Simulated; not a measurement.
## Angle-resolved view of the (001) face of In (6-atom slab)

Wanted: the bands by layer, the work function or ionisation potential, and valence spectra of the (001) face of In (6-atom slab). Spin–orbit coupling is left out of the bands unless a step names it.

Main program and level: unnamed code; DFT, PBEsol, plane-wave PAW, default files, scalar-relativistic.

Report form: the programs' logs are mostly left out.

**1. Set-up**

Symmetry: I4/mmm, No. 139, tetragonal system. The conventional cell has a = 3.251 Å, b = 3.251 Å, c = 4.947 Å, α = 90.00°, β = 90.00°, γ = 90.00°. In has 12 In at 3.25 to 3.38 Å nearest.

**2. The crystal that the slab is cut from**

The crystal itself, as given and without relaxation, is the reference for what the surface changes.

File input.yaml:

```yaml
crystal:
  lattice:
    - [-1.62547, 1.62547, 2.4737]
    - [1.62547, -1.62547, 2.4737]
    - [1.62547, 1.62547, -2.4737]
  atoms:
    - { symbol: In, position: [0.0, 0.0, 0.0] }
kpoints:
  mp_grid: { grid: [10, 10, 10] }
scf:
  occupations: { method: fermi_dirac, width: 0.05 }
  n_extra_bands: 4
hamiltonian:
  xc: pbesol
  pseudopotentials: { kind: paw }
output:
  forces: true
  stress: true
```

The run is started by

```
$ dft run input.yaml --threads 4 --pin off --max-ram 10240MiB --backend cpu --events-out ev --progress --plain --runs-dir out
```

It took 1.5 s on 4 threads of Intel Xeon Platinum 8488C (Sapphire Rapids), shared host; peak memory 0.37 GiB.

Numbers from this step:

- free energy: -5525.4128 eV
- energy at zero smearing: -5525.4112 eV
- smearing term TS: 0.003344 eV
- Fermi energy: 10.06 eV
- symmetry operations: 16
- pressure: -0.9674 GPa

The run ends at a pressure of -0.97 GPa.

**3. Relaxation**

System of this step: In. The cell holds 6 atoms: 6 In. Its edges and angles: a = 3.251 Å, b = 3.251 Å, c = 28.369 Å, α = 90.0°, β = 90.0°, γ = 90.0°. It derives from In. How the cell was made: stoichiometric; both faces alike. Regions: L1, 1 atom (1 In); L2, 1 atom (1 In); L3, 1 atom (1 In); mid, 1 atom (1 In); rest, 2 atoms (2 In). Vacuum lies along c.

The cut or typed positions aren't at rest, and spectra shift with geometry, so the relaxation comes first. 2 atoms are held to stand for the bulk.

File input.yaml:

```yaml
crystal:
  lattice:
    - [3.25094, 0.0, 0.0]
    - [0.0, 3.25094, 0.0]
    - [0.0, 0.0, 28.3685]
  atoms:
    - { symbol: In, position: [1.0, 1.0, 0.717997074] }
    - { symbol: In, position: [0.5, 0.5, 0.630798245] }
    - { symbol: In, position: [1.0, 1.0, 0.543599415] }
    - { symbol: In, position: [0.5, 0.5, 0.456400585] }
    - { symbol: In, position: [1.0, 1.0, 0.369201755] }
    - { symbol: In, position: [0.5, 0.5, 0.282002926] }
kpoints:
  mp_grid: { grid: [10, 10, 1] }
scf:
  occupations: { method: fermi_dirac, width: 0.05 }
  n_extra_bands: 8
hamiltonian:
  xc: pbesol
  pseudopotentials: { kind: paw }
output:
  forces: true
  write_potential: true
  volumetric_format: []
relax:
  f_tol: 0.03
  max_steps: 45
  constraints: [{ sites: [2, 3] }]
```

Wall time 12 s (4 threads); peak memory 0.87 GiB; 47 s of CPU time.

The steps of the relaxation:

| step | energy less that of the first step (eV) | largest force component (eV/Å) |
| --- | --- | --- |
| 1 | 0.0000 | 0.2067 |
| 2 | -0.0620 | 0.1248 |
| 3 | -0.0624 | 0.1567 |
| 4 | -0.0742 | 0.0239 |
| 5 | -0.0742 | 0.0238 |

Forces are held to the 16 operations that the run works with; a distortion that breaks them can't arise in this run.

The atoms that moved most (Å):

| atom | dx | dy | dz | length |
| --- | --- | --- | --- | --- |
| In1 | 0.000 | 0.000 | -0.310 | 0.310 |
| In6 | 0.000 | 0.000 | 0.310 | 0.310 |
| In5 | 0.000 | 0.000 | 0.150 | 0.150 |
| In2 | 0.000 | 0.000 | -0.150 | 0.150 |

The relaxed structure:

```cif
data_structure
_symmetry_space_group_name_H-M 'P 1'
_symmetry_Int_Tables_number 1
_cell_length_a 3.2509
_cell_length_b 3.2509
_cell_length_c 28.3685
_cell_angle_alpha 90.000
_cell_angle_beta 90.000
_cell_angle_gamma 90.000
_cell_volume 299.82
loop_
_atom_site_label
_atom_site_type_symbol
_atom_site_fract_x
_atom_site_fract_y
_atom_site_fract_z
_atom_site_occupancy
In1 In 0.00000 0.00000 0.70706 1
In2 In 0.50000 0.50000 0.62550 1
In3 In 0.00000 0.00000 0.54360 1
In4 In 0.50000 0.50000 0.45640 1
In5 In 0.00000 0.00000 0.37450 1
In6 In 0.50000 0.50000 0.29294 1
```

This step gave:

* free energy: -33151.8854 eV
* energy at zero smearing: -33151.8789 eV
* smearing term TS: 0.01296 eV
* Fermi energy: 3.414 eV
* work function, upper face: 3.948 eV
* work function, lower face: 3.948 eV

The relaxation ends 12 meV an atom lower, with a largest force component of 0.024 eV/Å on the free atoms.

**4. Bands by layer**

The main run: bands along the zone's path, each state's share in the top and middle regions, the DOS and the planar potential.

File input.yaml:

```yaml
crystal:
  lattice:
    - [3.25094, 0.0, 0.0]
    - [0.0, 3.25094, 0.0]
    - [0.0, 0.0, 28.3685]
  atoms:
    - { symbol: In, position: [1.0, 1.0, 0.7070620502] }
    - { symbol: In, position: [0.5, 0.5, 0.6254994586] }
    - { symbol: In, position: [1.0, 1.0, 0.543599415] }
    - { symbol: In, position: [0.5, 0.5, 0.456400585] }
    - { symbol: In, position: [1.0, 1.0, 0.3745005414] }
    - { symbol: In, position: [0.5, 0.5, 0.2929379498] }
kpoints:
  mp_grid: { grid: [12, 12, 1] }
scf:
  occupations: { method: fermi_dirac, width: 0.05 }
  n_extra_bands: 10
hamiltonian:
  xc: pbesol
  pseudopotentials: { kind: paw }
output:
  forces: true
  write_potential: true
  volumetric_format: []
  efg: { contact_densities: true }
  dos:
    projected: true
    de: 0.05
    e_range: [-30, 12]
    method: { smearing: { sigma: 0.15, scheme: gaussian } }
  eigenstates:
    kpoints:
      - [0.5, 0.5, 0.0]
      - [0.475, 0.475, 0.0]
      - [0.45, 0.45, 0.0]
      - [0.425, 0.425, 0.0]
      - [0.4, 0.4, 0.0]
      - [0.375, 0.375, 0.0]
      # [... 40 more points ...]
      - [0.5, 0.42857143, 0.0]
      - [0.5, 0.46428571, 0.0]
    e_range: [-8.0, 4.0]
    unfold:
      supercell_matrix: [[1, 0, 0], [0, 1, 0], [0, 0, 1]]
      layers:
        axis: 3
        edges: [0.151936, 0.41545, 0.41555, 0.584449, 0.584549, 0.848064]
```

The job ended after 12 s (4 threads; peak memory 1 GiB; 43 s of CPU time).

Numbers from this step:

- free energy: -33151.8595 eV
- energy at zero smearing: -33151.8497 eV
- smearing term TS: 0.01949 eV
- Fermi energy: 3.424 eV
- zero of energy: Fermi level
- share of occupied states in no projected shell: 0.0016 of the occupied states in the window
- DOS at the Fermi level: 2.469 states/eV/cell
- work function, upper face: 3.943 eV
- work function, lower face: 3.943 eV

A(k,E), total over k along the path and E. Zero: Fermi level.

Values in eV⁻¹, 12 rows by 16 columns, each cell a mean:
```
3.2 1.9 2.1 2.0 2.5 0.3 0.2 0.5 1.5 1.3 1.0 1.0 0.3 0.2 2.8 3.3
1.6 3.6 3.0 2.9 1.4 0.3 0.1 0.2 1.2 0.9 1.1 0.3 0.5 1.9 2.0 1.7
2.5 3.4 3.1 2.7 0.4 0.9 1.0 1.0 1.3 1.3 1.2 2.0 1.8 0.6 3.1 1.5
2.7 1.0 1.6 0.6 0.7 0.1 0.1 0.1 0.7 1.7 0.9 0.3 0.7 2.0 2.0 4.0
6.2 3.5 1.3 0.2 0.5 1.0 0.7 0.9 0.8 1.7 1.6 2.0 1.7 1.1 1.2 5.0
2.8 1.5 1.0 1.0 0.2 0.2 0.5 0.3 0.1 0.5 1.6 0.5 1.4 1.5 1.4 3.3
0.9 1.2 0.8 0.5 1.0 0.7 0.2 0.4 1.0 1.1 1.0 2.0 1.0 1.1 3.0 1.0
0.2 1.4 0.8 0.8 0.3 0.5 1.0 0.8 0.2 0.9 1.7 1.1 2.0 2.5 2.3 0.1
0.1 1.0 1.0 0.6 0.9 0.6 0.2 0.3 1.0 0.5 1.8 2.2 2.5 3.0 0.3 0.0
0.0 0.4 1.3 0.9 0.4 0.6 1.0 0.9 0.2 0.8 1.2 3.4 2.3 0.3 0.1 0.0
0.0 0.0 1.1 0.9 0.9 0.6 0.2 0.3 1.0 0.9 1.3 0.3 0.1 0.1 0.0 0.0
0.0 0.0 0.3 1.3 0.9 0.7 1.0 0.8 0.8 1.1 0.8 0.1 0.0 0.0 0.0 0.0
```
Columns: k along the path (Å⁻¹) from 0 to 3.30; rows upwards: E (eV) from -7.7 to 2.24.

A(k,E), top over k along the path and E. Zero: Fermi level.

Ten even steps from '0' (0.00 eV⁻¹) to '9' (3.12 eV⁻¹), each cell a mean:
```
631322133100001101111110003215
112121232000000122001000000431
014434230000000111100000011210
334132421110000020121001322023
133434300011111110111332001300
232112110000000012101000013442
310120010000000011100000230252
522210001100000012121123201126
975210000111001101211320011028
432211000001110000111000120134
111010110000000000121002200241
010101001000000011011331002320
011001000110001100100000022400
001110100001110000220001324100
001000010000000001022332143000
000101001100000010012112420000
000110100111011100102444200000
000011010001110001011331000000
000010101000000010101000000000
000001000100000100010000000000
000001110011111001110000000000
000000101000000010200000000000
```
Columns: k along the path (Å⁻¹) from 0 to 3.30; rows upwards: E (eV) from -7.7 to 2.24.

A(k,E), middle over k along the path and E. Zero: Fermi level.

Ten even steps from '_' (0.00 eV⁻¹) to '@' (2.72 eV⁻¹), each cell a mean:
```
**--..--::::..::--..________......____......________----..**
::..::..::..::..::____________..::::____..____________==--::
__..--==::--..--________________......____________....::::__
======::--::==--....____________..__......____::------..--==
..==****++++==________............__..__..----::____..==....
::++::....::....________________..::..__..________..::==++::
--::____::..__..________________::....__________..::__--**--
==::..::::______....____________..--..::..__..::..__::::::==
@@**++++::__________..______....__..--....::..____::--__--@@
##**--....::..________......________......______::--__..--**
::..::__..__....____________________..::::__..----____------
__......______....______________..::....::====..____--::==__
__::....__________....______....____::__..________--::==..__
____......__..________......________..::______..==::----____
____........__..__________________..__::::====--..--++______
____........____..______________..____::::......--++..______
______::..__..____......____....____....--::::==++..________
______......__..________..________..__..::****--____________
________..__......______________......__::..________________
________............__________....__......__________________
__________::__..____..::..::..____..__::____________________
__________....__....____________..__::..____________________
```
Columns: k along the path (Å⁻¹) from 0 to 3.30; rows upwards: E (eV) from -7.7 to 2.24.

Peaks of A(k,E) at the labelled points: for each region the eleven nearest the zero at most, each over 6 % of that point's highest, and the highest may be left out; weight and spread sum the levels within three half widths or 0.3 eV, so near peaks share levels. Peaks of the spectral function, the first 40 of 55 rows:

| point | weight on | E (eV) | A (1/eV) | weight near the peak | rms spread of levels (eV) |
| --- | --- | --- | --- | --- | --- |
| M | total | -2.08 | 7.536 | 2 | 0 |
| M | total | -1.58 | 14.86 | 6 | 0.087 |
| M | total | -1.22 | 7.733 | 2 | 0 |
| M | total | -0.5 | 6.734 | 2 | 0 |
| M | total | 0.62 | 6.544 | 2 | 0 |
| M | total | 1.9 | 7.459 | 4 | 0.115 |
| M | total | 2.12 | 7.414 | 4 | 0.115 |
| M | top | -2.08 | 1.959 | 0.497 | 0 |
| M | top | -1.58 | 5.516 | 2.055 | 0.08 |
| M | top | -1.22 | 2.996 | 0.792 | 0 |
| M | top | -0.5 | 2.116 | 0.624 | 0 |
| M | top | 0.62 | 2.069 | 0.632 | 0 |
| M | top | 1.9 | 2.099 | 1.344 | 0.112 |
| M | top | 2.12 | 2.914 | 1.344 | 0.112 |
| M | middle | -2.08 | 3.614 | 1.004 | 0 |
| M | middle | -1.76 | 4.115 | 1.888 | 0.094 |
| M | middle | -1.58 | 3.825 | 1.888 | 0.094 |
| M | middle | -1.22 | 1.741 | 0.417 | 0 |
| M | middle | -0.5 | 2.502 | 0.752 | 0 |
| M | middle | 0.62 | 2.403 | 0.736 | 0 |
| M | middle | 1.88 | 3.261 | 1.31 | 0.101 |
| M | middle | 2.1 | 1.633 | 1.31 | 0.101 |
| Γ | total | -7.18 | 3.2 | 1 | 0 |
| Γ | total | -5.52 | 3.178 | 1 | 0 |
| Γ | total | -3.76 | 3.209 | 1 | 0 |
| Γ | total | -1.9 | 3.191 | 1 | 0 |
| Γ | total | 0.3 | 3.184 | 1 | 0 |
| Γ | top | -7.18 | 1.025 | 0.32 | 0 |
| Γ | top | -5.52 | 1.166 | 0.367 | 0 |
| Γ | top | -3.76 | 1.137 | 0.354 | 0 |
| Γ | top | -1.9 | 1.144 | 0.359 | 0 |
| Γ | top | 0.3 | 1.185 | 0.372 | 0 |
| Γ | middle | -7.18 | 1.147 | 0.359 | 0 |
| Γ | middle | -5.52 | 0.845 | 0.266 | 0 |
| Γ | middle | -3.76 | 0.934 | 0.291 | 0 |
| Γ | middle | -1.9 | 0.899 | 0.282 | 0 |
| Γ | middle | 0.3 | 0.802 | 0.252 | 0 |
| X | total | -5.76 | 6.729 | 2 | 0 |
| X | total | -5.34 | 6.796 | 2 | 0 |
| X | total | -4.46 | 6.505 | 2 | 0 |

The DOS has structure finer than the step of the table below, so its rows give means over 1 eV, whole bins alone (the curve runs from -16.8 to 2.42 eV). Peaks (eV: height): total -14.5: 107; In 5p -1.0: 2.65, 0.8: 2.76, 1.7: 3.44, 2.3: 3.33; In 5s -5.4: 1.28, -4.5: 1.62, -3.7: 1.65, -3.0: 1.89; In 4d -14.5: 106.

DOS against E, zero at the Fermi level; means over each step; values in states/eV/cell:

| E (eV) | total | In 5p | In 5s | In 4d |
| --- | --- | --- | --- | --- |
| -16 | 0 | 0 | 0 | 0 |
| -15 | 26.9 | 0.0907 | 0.0474 | 26.8 |
| -14 | 33.1 | 0.0806 | 0.0178 | 33.0 |
| -13 | 0 | 0 | 0 | 0 |
| -12 | 0 | 0 | 0 | 0 |
| -11 | 0 | 0 | 0 | 0 |
| -10 | 0.0941 | 0.0177 | 0.0762 | 0 |
| -9 | 0.723 | 0.290 | 0.430 | 0.00164 |
| -8 | 1.10 | 0.564 | 0.531 | 0.00638 |
| -7 | 1.46 | 0.779 | 0.666 | 0.0130 |
| -6 | 1.57 | 0.829 | 0.723 | 0.0172 |
| -5 | 2.04 | 0.989 | 1.02 | 0.0231 |
| -4 | 2.46 | 0.956 | 1.46 | 0.0281 |
| -3 | 2.28 | 0.997 | 1.25 | 0.0169 |
| -2 | 2.09 | 1.32 | 0.740 | 0.0136 |
| -1 | 2.85 | 2.16 | 0.636 | 0.0193 |
| 0 | 2.80 | 1.99 | 0.745 | 0.0163 |
| 1 | 2.83 | 2.05 | 0.696 | 0.0147 |

Simulated valence spectra by photon energy, shown to 13 eV, since a deeper line would dwarf them at some energies; the 100 % can be that line's tail at the edge; this run's widths, added to any smearing of the DOS itself: Gaussian 0.6 eV, Lorentzian 0.05 eV. The intensity by binding energy, zero at the Fermi level; values in % of the maximum within 13 eV:

| binding energy (eV) | 21.2 eV | 40.8 eV | 1486.7 eV | 2150 eV | 5414.7 eV |
| --- | --- | --- | --- | --- | --- |
| -1.0 | 0.640 | 1.17 | 1.12 | 0.972 | 0.679 |
| -0.5 | 4.12 | 3.02 | 4.27 | 4.06 | 3.42 |
| 0.0 | 44.1 | 23.5 | 40.0 | 39.2 | 34.8 |
| 0.5 | 91.2 | 47.3 | 82.2 | 80.8 | 72.0 |
| 1.0 | 99.3 | 50.6 | 84.4 | 82.5 | 72.0 |
| 1.5 | 84.4 | 46.1 | 80.6 | 79.3 | 71.2 |
| 2.0 | 57.8 | 35.8 | 67.1 | 66.5 | 62.1 |
| 2.5 | 53.0 | 39.3 | 79.5 | 79.5 | 77.3 |
| 3.0 | 46.7 | 44.2 | 94.7 | 95.2 | 95.5 |
| 3.5 | 37.4 | 41.9 | 87.5 | 87.8 | 88.4 |
| 4.0 | 43.2 | 48.7 | 99.9 | 99.9 | 99.9 |
| 4.5 | 41.9 | 44.6 | 88.9 | 88.6 | 87.6 |
| 5.0 | 43.9 | 40.4 | 77.1 | 76.5 | 74.1 |
| 5.5 | 44.8 | 40.1 | 76.2 | 75.4 | 72.6 |
| 6.0 | 36.5 | 31.4 | 58.3 | 57.5 | 54.8 |
| 6.5 | 39.5 | 33.6 | 62.6 | 61.8 | 59.0 |
| 7.0 | 35.2 | 29.7 | 55.7 | 55.0 | 52.4 |
| 7.5 | 29.4 | 25.5 | 47.5 | 46.8 | 44.7 |
| 8.0 | 26.0 | 23.5 | 44.3 | 43.8 | 42.0 |
| 8.5 | 19.0 | 19.6 | 36.3 | 35.7 | 34.3 |
| 9.0 | 13.5 | 17.8 | 32.7 | 32.2 | 31.2 |
| 9.5 | 5.85 | 14.2 | 22.4 | 21.5 | 20.3 |
| 10.0 | 0.944 | 11.2 | 9.61 | 7.97 | 5.36 |
| 10.5 | 0.191 | 12.9 | 7.90 | 5.67 | 1.98 |
| 11.0 | 0.124 | 16.8 | 10.1 | 7.11 | 2.25 |
| 11.5 | - | 23.2 | 13.7 | 9.66 | 2.95 |
| 12.0 | - | 34.1 | 20.1 | 14.1 | 4.22 |
| 12.5 | - | 55.4 | 32.6 | 22.8 | 6.75 |

[end of part 1 of 2]

[Logs are printed without paths, hosts, clocks, repeated set-up lines and the standing remarks that a program may print on its own settings, such as how far it seeks lower states.]

[Hosts, paths, dates, database ids (printed as entryN), source tags and the programs' standing remarks are cut or masked in the printed files.]

[Maps of the electrostatic potential energy from the program leave out the sawtooth potential of an applied field or a dipole correction, so their vacuum need not be flat; work functions include it.]
